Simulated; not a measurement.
# How KF (Carobbiite, Fm-3m) expands on warming, part 2 of 2

Aim: the lattice, expansion, heat capacity and bulk modulus of KF (Carobbiite) as it warms.

Measurements to reproduce:
- volume expansion coefficient 104.4 1e-6/K and heat capacity C_P per formula unit 49 J/mol/K near room temperature (given in “High-Throughput Prediction of Finite-Temperature Properties using the Quasi-Harmonic Approximation”, 2016, arXiv:1603.06924)
- volume expansion coefficient 95.1 1e-6/K near room temperature (given in “Descriptors for thermal expansion in solids”, 2017, arXiv:1701.03966)

DFT RPBE, scalar-relativistic, plane waves, PAW.

So far, principal linear expansion coefficients at 298 K (× 1e-6/K): step 6 (the quasi-harmonic study, q-mesh 2×2×2) 65.3. Also isothermal bulk modulus at 298 K (GPa): step 6 16.7. The relaxed cell has a = 5.584 Å (conventional setting).

## 7. The quasi-harmonic study, q-mesh 4×4×4

Thermal expansion follows from how the free energy of the vibrations (and of the electrons in a metal) changes with strain, so the program makes strained cells, their phonons and a fit in one run.

input.yaml

```yaml
crystal:
  lattice:
    - [0.0, 2.7918995462, 2.7918995462]
    - [2.7918995462, 0.0, 2.7918995462]
    - [2.7918995462, 2.7918995462, 0.0]
  atoms:
    - { symbol: K, position: [0.0, 0.0, 0.0] }
    - { symbol: F, position: [0.5, 0.5, 0.5] }
kpoints:
  mp_grid: { grid: [8, 8, 8] }
hamiltonian:
  xc: rpbe
scf:
  occupations: { method: fixed }
output:
  eigenvalues: true
phonons:
  method: dfpt
  qmesh: [4, 4, 4]
  temperatures: { t_max: 800.0, t_step: 50 }
  thermal_expansion: {}
```

Command:

```bash
dft run input.yaml --threads 2 --pin off --max-ram 5120MiB --backend cpu --events-out ev --progress --plain --runs-dir out
```

It took 21 min on 2 threads of Arm Neoverse V2, shared host; peak memory 1.1 GiB.

This step gave:

```yaml
volume_expansion_coefficient_at_298_k: 198.9 1e-6/K
c_p_at_298_k: 26.81 J/mol-atom/K
entropy_at_298_k: 39.51 J/mol-atom/K
isothermal_bulk_modulus_at_298_k: 16.58 GPa
grueneisen_parameter_at_298_k: 1.888
volume_at_298_k: 22.92 Å³/atom
principal_linear_expansion_coefficients_at_298_k: 66.29, 66.29, 66.29 1e-6/K
```

Strained cells of the study; zero-point energy where phonons were solved; the pressures are stresses at a fixed cutoff and can carry an offset from the finite basis. Expansion cells, by row:

```csv
cell,|a| (Å),|b| (Å),|c| (Å),V (Å³/atom),E - E_lowest (meV/atom),"pressure, compression positive (GPa)",gap (eV),zero-point energy (meV/atom)
1,3.948,3.948,3.948,21.76,0,0.001,5.841,-
2,3.98,3.98,3.98,22.29,0.851,-0.513,5.728,-
3,3.917,3.917,3.917,21.25,0.915,0.576,5.957,-
4,3.949,3.949,3.949,21.77,0,-0.008,5.839,25.45
5,3.969,3.969,3.969,22.1,0.353,-0.337,5.768,24.83
6,3.991,3.991,3.991,22.48,1.573,-0.686,5.687,24.12
7,4.034,4.034,4.034,23.22,6.079,-1.268,5.54,22.8
8,4.078,4.078,4.078,23.97,13.28,-1.765,5.397,21.49
9,4.122,4.122,4.122,24.76,22.95,-2.187,5.259,20.18
10,4.166,4.166,4.166,25.56,34.9,-2.542,5.124,18.84
11,3.91,3.91,3.91,21.13,1.396,0.719,5.984,-
12,3.929,3.929,3.929,21.45,0.339,0.343,5.911,-
13,4.199,4.199,4.199,26.18,45.15,-2.768,5.026,-
14,4.188,4.188,4.188,25.98,41.67,-2.697,5.058,18.15
```

Quasi-harmonic; a, b, c are the run's own cell vectors. Expansion, by row:

| T (K) | a (Å) | b (Å) | c (Å) | alpha (deg) | beta (deg) | gamma (deg) | cell volume (Å³/cell) | alpha_a (1e-6/K) | alpha_b (1e-6/K) | alpha_c (1e-6/K) | alpha_V (1e-6/K) | C_P (J/mol-atom/K) | C_V (J/mol-atom/K) | S (J/mol-atom/K) | B_T (GPa) | B_S (GPa) | Grueneisen | extrapolation | fit error (1e-6/K) |
| --- | --- | --- | --- | --- | --- | --- | --- | --- | --- | --- | --- | --- | --- | --- | --- | --- | --- | --- | --- |
| 0 | 3.967 | 3.967 | 3.967 | 60 | 60 | 60 | 44.13 | 0 | 0 | 0 | 0 | 0 | 0 | 0 | 21.77 | 21.77 | - | 0 | 0 |
| 50 | 3.968 | 3.968 | 3.968 | 60 | 60 | 60 | 44.17 | 18.84 | 18.84 | 18.84 | 56.51 | 9.374 | 9.328 | 4.168 | 21.49 | 21.6 | 1.732 | 0 | 0.1 |
| 100 | 3.974 | 3.974 | 3.974 | 60 | 60 | 60 | 44.38 | 39.52 | 39.52 | 39.52 | 118.6 | 18.82 | 18.43 | 14.08 | 20.65 | 21.09 | 1.776 | 0 | 0.6 |
| 150 | 3.983 | 3.983 | 3.983 | 60 | 60 | 60 | 44.68 | 48.87 | 48.87 | 48.87 | 146.6 | 22.54 | 21.69 | 22.52 | 19.72 | 20.49 | 1.793 | 0 | 0.86 |
| 200 | 3.993 | 3.993 | 3.993 | 60 | 60 | 60 | 45.03 | 55.02 | 55.02 | 55.02 | 165.1 | 24.44 | 23.06 | 29.29 | 18.74 | 19.87 | 1.819 | 0 | 0.69 |
| 250 | 4.005 | 4.005 | 4.005 | 60 | 60 | 60 | 45.42 | 60.52 | 60.52 | 60.52 | 181.6 | 25.73 | 23.74 | 34.88 | 17.7 | 19.18 | 1.851 | 0 | 0.32 |
| 298.1 | 4.017 | 4.017 | 4.017 | 60 | 60 | 60 | 45.83 | 66.29 | 66.29 | 66.29 | 198.9 | 26.81 | 24.11 | 39.51 | 16.58 | 18.44 | 1.888 | 0 | 1.13 |
| 300 | 4.018 | 4.018 | 4.018 | 60 | 60 | 60 | 45.85 | 66.53 | 66.53 | 66.53 | 199.6 | 26.85 | 24.12 | 39.67 | 16.54 | 18.41 | 1.89 | 0 | 1.17 |
| 350 | 4.032 | 4.032 | 4.032 | 60 | 60 | 60 | 46.34 | 74.19 | 74.19 | 74.19 | 222.6 | 28.03 | 24.35 | 43.9 | 15.19 | 17.48 | 1.937 | 0 | 2.3 |
| 400 | 4.048 | 4.048 | 4.048 | 60 | 60 | 60 | 46.89 | 85.44 | 85.44 | 85.44 | 256.3 | 29.52 | 24.5 | 47.73 | 13.52 | 16.29 | 1.997 | 0 | 3.42 |
| 450 | 4.067 | 4.067 | 4.067 | 60 | 60 | 60 | 47.56 | 105.4 | 105.4 | 105.4 | 316.1 | 31.9 | 24.61 | 51.34 | 11.32 | 14.68 | 2.083 | 0 | 3.32 |
| 500 | 4.092 | 4.092 | 4.092 | 60 | 60 | 60 | 48.47 | 157.2 | 157.2 | 157.2 | 471.6 | 37.66 | 24.69 | 54.94 | 7.99 | 12.18 | 2.227 | 0 | 7.2 |

The expansion coefficient by temperature; values in 1e-6/K:

```
temperature (K)  volume  principal 1
              0       0            0
             50    56.5         18.8
            100     119         39.5
            150     147         48.9
            200     165         55.0
            250     182         60.5
            298     199         66.3
            300     200         66.5
            350     223         74.2
            400     256         85.4
            450     316          105
            500     472          157
```

Changing the q-mesh (2×2×2 → 4×4×4) takes the volume expansion at 298 K from 196 to 199 × 10⁻⁶/K and B_T from 16.7 to 16.6 GPa.

## 8. Outcome

```yaml
settings_of_these_figures: RPBE, 487.2 eV, k 8×8×8, q 4×4×4
volume_expansion_coefficient_at_298_k: 198.9 1e-6/K
c_p_at_298_k: 26.81 J/mol-atom/K
entropy_at_298_k: 39.51 J/mol-atom/K
isothermal_bulk_modulus_at_298_k: 16.58 GPa
grueneisen_parameter_at_298_k: 1.888
volume_at_298_k: 22.92 Å³/atom
principal_linear_expansion_coefficients_at_298_k: 66.29, 66.29, 66.29 1e-6/K
```

**Reading.** Near room temperature KF (Carobbiite) expands by 199 × 10⁻⁶/K in volume by RPBE, with C_P = 26.8 J/(mol K) per mole of atoms and B_T = 16.6 GPa. Between 298.15 and 500 K the bulk modulus falls by 52 % and the Grüneisen parameter grows; in this range the quasi-harmonic approximation, which lacks anharmonicity at fixed volume, tends to overshoot. C_P at room temperature is 107 % of the classical 3R an atom; C_V is 97 %, and the rest is expansion work. Above 500 K the study finds no volume of rest, and gives nothing there: the quasi-harmonic free energy has lost its minimum, and the figures just below are already near that breakdown. A measured volume expansion coefficient near room temperature is 104.4 1e-6/K (arXiv:1603.06924); the calculated 199 1e-6/K differs by +90 %. A measured heat capacity per formula unit near room temperature is 49 J/mol/K (arXiv:1603.06924); the calculated 53.6 J/mol/K differs by +9 %. Changing the q-mesh moves the volume expansion at 298 K between 196 and 199 × 10⁻⁶/K, while the CPU time spans a factor of 5.7. The PAW files were made for PBE and are used here under another functional, for which the program regenerates the frozen cores. The cell of these runs is 14 % larger in volume than the database cell; frequencies and all that rests on them shift with it.

[Logs are printed without paths, hosts, clocks, repeated set-up lines and the standing remarks that a program may print on its own settings, such as how far it seeks lower states.]

[Hosts, paths, dates, database ids (printed as entryN), source tags and the programs' standing remarks are cut or masked in the printed files.]

[A step with changed settings may run another functional than the one named; its input shows which.]

[Pressures of single members of a volume series are the stress at the run's cutoff; with an incomplete basis they can lie off −dE/dV of the same runs, and they are not shown converged.]
